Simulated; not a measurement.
# Bilayer T-TaSe2: surface electronic structure, part 2 of 4

How far below the vacuum do the levels of bilayer T-TaSe2 lie, and where along the normal do they sit? The plain 1×1 cell leaves out the charge-density wave that the real sheet forms. Spin–orbit coupling is left out of the bands unless a step names it.

DFT, LDA, plane-wave PAW, default files, scalar-relativistic.

So far, work function, upper face (eV): step 3 (relaxation) 5.00.

### Step 4. Layer-resolved bands, DOS and potential

The main run: bands along the zone's path, each state's share in the top and middle regions, the DOS and the planar potential.

Contents of input.yaml:

```yaml
crystal:
  lattice:
    - [3.5098476788, -3.0e-10, 0.0]
    - [-1.7549238391, 3.0396172534, 0.0]
    - [0.0, 0.0, 24.854616961]
  atoms:
    - { symbol: Se, position: [0.3333333333, 0.6666666667, 0.6787794625] }
    - { symbol: Ta, position: [0.0, 0.0, 0.6145729851] }
    - { symbol: Se, position: [0.6666666667, 0.3333333333, 0.550688804] }
    - { symbol: Se, position: [0.3333333333, 0.6666666667, 0.449311196] }
    - { symbol: Ta, position: [0.0, 0.0, 0.3854270149] }
    - { symbol: Se, position: [0.6666666667, 0.3333333333, 0.3212205375] }
kpoints:
  mp_grid: { grid: [12, 12, 1] }
scf:
  occupations: { method: fermi_dirac, width: 0.05 }
  n_extra_bands: 8
hamiltonian:
  xc: lda
  pseudopotentials: { kind: paw }
output:
  forces: true
  write_potential: true
  volumetric_format: []
  efg: { contact_densities: true }
  dos:
    projected: true
    de: 0.05
    e_range: [-30, 12]
    method: { smearing: { sigma: 0.15, scheme: gaussian } }
  eigenstates:
    kpoints:
      - [0.33333333, 0.33333333, 0.0]
      - [0.31666667, 0.31666667, 0.0]
      - [0.3, 0.3, 0.0]
      - [0.28333333, 0.28333333, 0.0]
      - [0.26666667, 0.26666667, 0.0]
      - [0.25, 0.25, 0.0]
      # [... 40 more points ...]
      - [0.36666667, 0.26666667, 0.0]
      - [0.35, 0.3, 0.0]
    e_range: [-8.0, 4.0]
    unfold:
      supercell_matrix: [[1, 0, 0], [0, 1, 0], [0, 0, 1]]
      layers:
        axis: 3
        edges: [0.140819, 0.399977, 0.450889, 0.549111, 0.600023, 0.859181]
```

Run with:

```console
$ dft run input.yaml --threads 4 --pin off --max-ram 8192MiB --backend cpu --events-out ev --progress --plain --runs-dir out
```

Numbers of over 12 decimals in the logs are rounded to 6 here.

Output:

```text
[...]
Crystal: 6 atoms, lattice volume = 265.164 Å³
Basis set: ecut = 420 eV, 5165 PW (Γ)
Bands: 53, of which v1, the nominal top of the filled ones, is band 45 counted from 1 (44 counted from 0)
Symmetry: 12 space group operations
[...]
k-points: 19 of 144
[...]
SCF iter   1: F=—  HF=-40902.873421 eV  |F-HF|=—  |Δ(HF+E_count)|=         —  Δρ=3.45e-3  dr2=5.38e-2  ethr=1.77e-3  ⟨swp⟩=8.2  Hψ=3870  notcnv=0  defer=6
[...]
SCF iter   7: F=-40902.863029 eV  HF=-40902.863029 eV  |F-HF|=5.78e-9  |Δ(HF+E_count)|=   4.82e-8  Δρ=1.31e-6  dr2=3.20e-9  ethr=1.11e-10  ⟨swp⟩=17.6  Hψ=8218  notcnv=0
SCF 1 converged in 7 iterations: F = -40902.863029 eV  dr2 = 3.20e-9
  Residual-converged pass: ⟨swp⟩=1.0  Hψ=1083  notcnv=0  max |occ|·‖R‖ = 7.1e-9 eV (tolerance 1.0e-8 eV)  dr2=3.20e-9  dr2_onsite=9.73e-10  max |Δocc| = 1.7e-11
[...]
SCF converged after 7 iterations
Free energy (F): -40902.863029 eV
[...]
Internal energy: -40902.833129 eV  (E = F + TS)
E sigma→0 (E₀):  -40902.848079 eV
Entropy (-TS):   -0.029900 eV (-4.983 meV/atom)
Fermi energy:    3.200145 eV
[...]
--- Forces (eV/Å), atoms counted from 1 ---
  atom   1  Se     0.00000000    -0.00000000     0.12766648
  atom   2  Ta     0.00000000     0.00000000     0.08093299
  atom   3  Se     0.00000000     0.00000000     0.05810115
  atom   4  Se    -0.00000000    -0.00000000    -0.05810115
  atom   5  Ta    -0.00000000    -0.00000000    -0.08093299
  atom   6  Se    -0.00000000     0.00000000    -0.12766648
  max |Σ_I F_I| component: 5.55e-17 eV/Å
[...]
atom   1  Se V_zz =    -4.870389   η = 0.0000   by run symmetry: allowed
            electrostatic potential = -4705.069897 V   contact ρ = 261628.454143 e/Å³
  atom   2  Ta V_zz =   -19.827348   η = 0.0000   by run symmetry: allowed
            electrostatic potential = -14479.716640 V   contact ρ = 8123668.200294 e/Å³
  atom   3  Se V_zz =    -1.242265   η = 0.0000   by run symmetry: allowed
            electrostatic potential = -4704.926358 V   contact ρ = 261629.624825 e/Å³
  atom   4  Se V_zz =    -1.242265   η = 0.0000   by run symmetry: allowed
            electrostatic potential = -4704.926358 V   contact ρ = 261629.624825 e/Å³
  atom   5  Ta V_zz =   -19.827348   η = 0.0000   by run symmetry: allowed
            electrostatic potential = -14479.716640 V   contact ρ = 8123668.200294 e/Å³
  atom   6  Se V_zz =    -4.870389   η = 0.0000   by run symmetry: allowed
            electrostatic potential = -4705.069897 V   contact ρ = 261628.454143 e/Å³
--- Band table (eV; the first three rows and the last of 19) ---
  k-point 0: bands = [... 41 lower, 2.7768, 3.0222, 3.0222, 3.2342, 3.2342, 3.2613, 3.2613, 3.4026, ... 4 higher]
  k-point 1: bands = [... 41 lower, 2.0615, 2.2546, 2.4721, 3.2661, 3.3554, 3.7525, 3.8265, 3.8430, ... 4 higher]
  k-point 2: bands = [... 41 lower, 1.6938, 1.9322, 1.9947, 3.0198, 3.1539, 4.2125, 4.2900, 4.3995, ... 4 higher]
  k-point 18: bands = [... 41 lower, 0.0463, 0.0463, 0.2371, 4.2591, 4.3053, 4.4632, 4.4632, 4.9933, ... 4 higher]
```

The job ended after 12 s (4 threads of Arm Neoverse V2, shared host; peak memory 0.84 GiB).

Numbers from this step:

```
free energy                                    : -40902.8630 eV
energy at zero smearing                        : -40902.8481 eV
share of occupied states in no projected shell : 0.0096 of the occupied states in the window
DOS at the Fermi level                         : 3.693 states/eV/cell
work function, upper face                      : 5 eV
work function, lower face                      : 5 eV
```

A(k,E), total over k along the path and E. Zero: Fermi level.

Ten even steps from '0' (0.1 eV⁻¹) to '9' (8.0 eV⁻¹), each cell a mean:
```
001223322210001222100000000000
000111100000000000001123321000
223322221000000001234444455422
442211122210001234443111112354
543322233322122442100000000135
012333222354345200000000001220
000012233336974321000000012100
000000000015652123321100220000
000000001244135311122333200000
000000122442123344322222100000
000013224410001323333333310000
001321233221011221111111232210
554224432112221132222222234345
655564233346664334444544445566
123432332221112222212344444421
123223322100000122332222211231
543233332100000112321111222345
543443110111111100122111111135
112100011000000011112200002321
000000000111111100000133332000
000000000000000000000000000000
000000000000000000000000000000
```
Columns: k along the path (Å⁻¹) from 0 to 2.82; rows upwards: E (eV) from -7.7 to 3.28.

A(k,E), top over k along the path and E. Zero: Fermi level.

Ten even steps from '_' (0.02 eV⁻¹) to '@' (2.48 eV⁻¹), each cell a mean:
```
____..::::----::::::..______..::::::..______________________
____....::....__________________________..::------::..______
::--==--------::..________________..::--==++++++++****++--::
++==--::......::::....______..::--==++++--::........::==++++
**++==--::::----==--::......::====--..________________..--**
....--====--::::::--++==::==++::____________________..::::..
________..::----------**@@##==--::..______________..::..____
____________________..==++++....::--::....______..::________
________________..::==--..--==--......::::------::__________
____________..::::----......----==----::::::::::..__________
________..::::::==--..______..::::----------------..________
____..::::..::--::::....__....::::..............::--::..____
====--::::====--::....::::::....--::..::::::::::::------====
**++++****--::::----==******==----==------==--------++******
..::--==::::----::::::......::::::::::..::----------==--::..
..----::::====::::..__________..::::--==--::::::::....::--..
**==--::--------::..__________..::----::........::::::--==**
::::::::::....____....::::::....____....::......____....::::
____..__________..______________....__......________..::..__
____________________............__________..::::::::..______
____________________________________________________________
____________________________________________________________
```
Columns: k along the path (Å⁻¹) from 0 to 2.82; rows upwards: E (eV) from -7.7 to 3.28.

A(k,E), middle over k along the path and E. Zero: Fermi level.

Values in eV⁻¹, 12 rows by 16 columns, each cell a mean:
```
0.04 0.12 0.21 0.27 0.22 0.17 0.05 0.11 0.23 0.13 0.05 0.04 0.04 0.05 0.06 0.03
0.18 0.09 0.09 0.14 0.15 0.11 0.03 0.06 0.14 0.18 0.21 0.11 0.03 0.06 0.15 0.18
0.21 0.25 0.24 0.25 0.31 0.33 0.27 0.32 0.32 0.20 0.06 0.02 0.01 0.02 0.09 0.20
0.02 0.05 0.12 0.14 0.17 0.26 0.53 0.35 0.19 0.12 0.05 0.03 0.03 0.15 0.14 0.03
0.02 0.02 0.03 0.06 0.16 0.38 0.55 0.54 0.29 0.21 0.24 0.27 0.29 0.14 0.03 0.02
0.04 0.05 0.22 0.41 0.47 0.45 0.16 0.28 0.45 0.52 0.46 0.46 0.46 0.21 0.05 0.04
0.44 0.51 0.39 0.41 0.38 0.21 0.20 0.20 0.31 0.24 0.32 0.23 0.22 0.47 0.47 0.42
0.71 0.61 0.65 0.43 0.34 0.30 0.32 0.32 0.30 0.44 0.46 0.63 0.65 0.68 0.70 0.72
0.24 0.39 0.26 0.30 0.21 0.10 0.04 0.06 0.16 0.26 0.20 0.22 0.27 0.28 0.41 0.25
0.84 0.62 0.65 0.47 0.21 0.14 0.14 0.14 0.16 0.34 0.55 0.32 0.26 0.25 0.34 0.81
0.09 0.12 0.07 0.08 0.24 0.27 0.25 0.26 0.27 0.17 0.15 0.34 0.34 0.36 0.34 0.11
0.02 0.02 0.02 0.01 0.02 0.03 0.05 0.04 0.02 0.02 0.02 0.03 0.06 0.05 0.03 0.02
```
Columns: k along the path (Å⁻¹) from 0 to 2.82; rows upwards: E (eV) from -7.7 to 3.28.

Peaks of A(k,E) at the labelled points: for each region the eleven nearest the zero at most, each over 6 % of that point's highest, and the highest may be left out; weight and spread sum the levels within three half widths or 0.3 eV, so near peaks share levels. Peaks of the spectral function, the first 40 of 70 rows:

```
point  weight on  E (eV)  A (1/eV)  weight near the peak  rms spread of levels (eV)
    K      total   -5.34     5.956                     6                      0.255
    K      total   -5.12     4.975                     5                      0.204
    K      total   -4.92     5.583                     5                      0.204
    K      total    -3.4     6.277                     6                      0.223
    K      total   -3.16     6.384                     5                      0.174
    K      total    1.22     6.553                     4                      0.092
    K      total    1.78     4.771                     2                          0
    K        top    -4.9      2.27                 1.376                      0.152
    K        top    -3.4     1.926                 1.756                      0.219
    K        top   -3.16      1.82                 1.422                      0.169
    K        top    1.22     2.304                 1.411                      0.092
    K        top    1.78      1.65                 0.691                          0
    K     middle   -5.36     1.713                 1.074                      0.137
    K     middle    -3.4     1.203                  1.18                      0.225
    K     middle   -3.16     1.249                 0.984                      0.175
    K     middle    1.26     0.497                 0.241                      0.066
    K     middle    1.78     0.386                 0.163                          0
    Γ      total    -6.6     2.192                     1                          0
    Γ      total   -5.48     2.227                     1                          0
    Γ      total   -3.44     8.366                     4                      0.032
    Γ      total   -2.98     3.029                     3                      0.206
    Γ      total   -1.32     2.503                     1                          0
    Γ      total    0.04     11.27                     7                      0.128
    Γ      total    0.84     2.711                     1                          0
    Γ        top    -6.6     0.545                 0.246                          0
    Γ        top   -5.48     0.819                 0.372                          0
    Γ        top   -3.44     2.553                 1.221                      0.032
    Γ        top   -2.98     0.926                 0.933                      0.205
    Γ        top   -1.32     0.748                 0.301                          0
    Γ        top    0.04     3.574                 2.148                      0.121
    Γ        top    0.84     0.667                 0.229                          0
    Γ     middle    -6.6     0.612                 0.285                          0
    Γ     middle   -5.48     0.313                 0.139                          0
    Γ     middle   -3.44     0.691                 0.317                      0.032
    Γ     middle   -2.98     0.487                 0.332                      0.216
    Γ     middle   -1.32     0.464                 0.193                          0
    Γ     middle    -0.4     1.279                 0.896                      0.135
    Γ     middle    -0.2     1.221                 1.012                      0.194
    Γ     middle    0.84     0.596                 0.257                          0
    M      total    -5.2     2.427                     1                          0
```

The DOS has structure finer than the step of the table below, so its rows give means over 1 eV, whole bins alone (the curve runs from -16.9 to 3.23 eV). Peaks (eV: height): total -13.2: 9.21, -3.6: 10.8, -2.2: 6.08, 2.2: 6.73; Se 4p -5.8: 2.56, -5.2: 3.99, -3.6: 6.81, -2.2: 4.59; Ta 5d -3.6: 3.49, 0.0: 2.81, 1.8: 4.92, 2.2: 5.37; Se 4s -13.2: 7.82; Ta 6s -14.4: 0.336, -5.9: 0.375, -5.2: 0.400, 2.2: 0.459.

* holds the states left over by the projection beside any projected weight of its own. The DOS by E, zero at the Fermi level; means over each step; values in states/eV/cell:

```
E (eV)   total   Se 4p    Ta 5d    Se 4s   Ta 6s   Ta 6p*
   -16       0       0        0        0  4.7e-7        0
   -15   0.407  0.0101  0.00256    0.277   0.116  0.00119
   -14    2.42  0.0773    0.144     1.88   0.300   0.0139
   -13    5.18  0.0891    0.507     4.42   0.114   0.0348
   -12  8.0e-4  1.2e-5   2.5e-5   7.5e-4  3.1e-6   8.0e-6
   -11       0       0        0        0       0        0
   -10       0       0        0        0       0        0
    -9       0       0        0        0       0        0
    -8       0       0        0        0       0        0
    -7   0.225   0.139   0.0496  0.00551  0.0284  0.00167
    -6    2.84    1.86    0.585   0.0803   0.291   0.0271
    -5    4.21    2.91    0.868    0.154   0.206   0.0715
    -4    5.91    3.79     1.78    0.146  0.0924    0.103
    -3    5.63    3.74     1.61    0.142  0.0417   0.0987
    -2    4.03    3.14    0.704   0.0742  0.0237   0.0854
    -1    1.77   0.998    0.696   0.0269  0.0153   0.0330
     0    2.86   0.748     1.98   0.0358  0.0299   0.0639
     1    3.36    1.06     2.17   0.0207  0.0359   0.0789
     2    5.05   0.811     3.94   0.0205   0.194   0.0847
```

Sums over each group's atoms; a table of it gives point samples, which can step over narrow peaks. Table of DOS of the group by E, zero at the Fermi level; 7 of 10 lines; values in states/eV:

```
E (eV)  other layers: Se 4p  layer 2: Ta 5d  other layers: Ta 5d  layer 1: Se 4p  layer 3: Se 4p  other layers: Se 4s  layer 1: Se 4s
   -16                    0               0                    0               0               0                    0               0
   -15              0.00288          5.1e-4               5.1e-4         0.00135         0.00153                0.126          0.0239
   -14               0.0359          0.0332               0.0332          0.0106          0.0252                0.692           0.228
   -13               0.0579           0.335                0.335          0.0275          0.0303                 3.29            2.01
   -12                    0               0                    0               0               0                    0               0
   -11                    0               0                    0               0               0                    0               0
   -10                    0               0                    0               0               0                    0               0
    -9                    0               0                    0               0               0                    0               0
    -8                    0               0                    0               0               0                    0               0
    -7              0.00216          7.9e-4               7.9e-4          7.4e-4         0.00143               8.7e-5          7.1e-5
    -6                 1.00           0.314                0.314           0.262           0.742               0.0464          0.0288
    -5                 1.33           0.426                0.426           0.748           0.583                0.107          0.0511
    -4                 1.38           0.667                0.667           0.683           0.699               0.0620          0.0308
    -3                 1.66           0.599                0.599           0.925           0.737               0.0755          0.0345
    -2                 1.86           0.395                0.395           0.968           0.891               0.0403          0.0191
    -1                0.391           0.334                0.334           0.223           0.168               0.0123         0.00618
     0                0.404            1.28                 1.28           0.211           0.193               0.0221         0.00845
     1                0.590            1.11                 1.11           0.310           0.279               0.0116         0.00215
     2                0.408            2.29                 2.29           0.233           0.175               0.0125         0.00663
     3                0.227           0.402                0.402           0.116           0.112               0.0411          0.0197
```

This run's widths, added to any smearing of the DOS itself: Gaussian 0.2 eV, Lorentzian 0.2 eV plus 0.08 an eV of depth. Table of intensity by binding energy, zero at the Fermi level; values in % of the maximum within 13 eV:

```
binding energy (eV)  21.2 eV  40.8 eV  150 eV  1486.7 eV  5414.7 eV
               -1.0     2.13     2.31    2.17       2.22       2.35
               -0.5     4.23     4.92    3.60       4.18       4.37
                0.0     30.6     40.1    18.2       27.9       29.2
                0.5     36.6     45.9    24.5       33.9       35.2
                1.0     28.6     30.5    25.9       27.9       28.0
                1.5     35.4     29.9    41.5       36.4       35.1
                2.0     52.0     42.0    64.1       54.3       52.4
                2.5     55.5     46.5    67.3       58.0       56.7
                3.0     71.2     66.9    77.2       72.6       72.1
                3.5     99.5     99.5    99.3       99.5       99.5
                4.0     70.0     67.9    73.5       71.0       71.2
                4.5     52.8     48.5    60.2       54.5       54.6
                5.0     47.4     41.8    57.7       50.7       51.8
                5.5     39.0     33.6    48.1       42.4       43.8
                6.0     30.1     26.3    36.6       32.9       34.3
                6.5     17.6     15.7    21.7       19.5       20.6
                7.0     7.33     6.70    9.72       8.51       9.29
                7.5     3.73     3.56    5.71       4.77       5.51
                8.0     2.38     2.41    4.40       3.48       4.30
                8.5     1.69     1.86    3.96       2.96       3.93
                9.0     1.28     1.58    3.97       2.81       4.00
                9.5     1.01     1.45    4.35       2.93       4.43
               10.0    0.824     1.46    5.15       3.33       5.29
               10.5    0.685     1.60    6.58       4.11       6.80
               11.0    0.580     1.96    9.15       5.57       9.49
               11.5        -     2.74    14.1       8.41       14.6
               12.0        -     4.52    24.8       14.6       25.8
               12.5        -     8.78    50.1       29.3       52.0
               13.0        -     15.4    87.1       51.1       90.9
               13.5        -     15.6    88.0       52.0       92.7
               14.0        -     9.85    59.7       35.3       63.4
               14.5        -     5.54    36.4       21.5       38.9
               15.0        -     3.21    21.5       12.7       23.1
               15.5        -     1.99    12.7       7.54       13.6
               16.0        -     1.34    8.05       4.80       8.57
               16.5        -    0.977    5.56       3.33       5.90
```

(Continued in part 3 of 4.)

[Logs are printed without paths, hosts, clocks, repeated set-up lines and the standing remarks that a program may print on its own settings, such as how far it seeks lower states.]

[Hosts, paths, dates, database ids (printed as entryN), source tags and the programs' standing remarks are cut or masked in the printed files.]

[Maps of the electrostatic potential energy from the program leave out the sawtooth potential of an applied field or a dipole correction, so their vacuum need not be flat; work functions include it.]
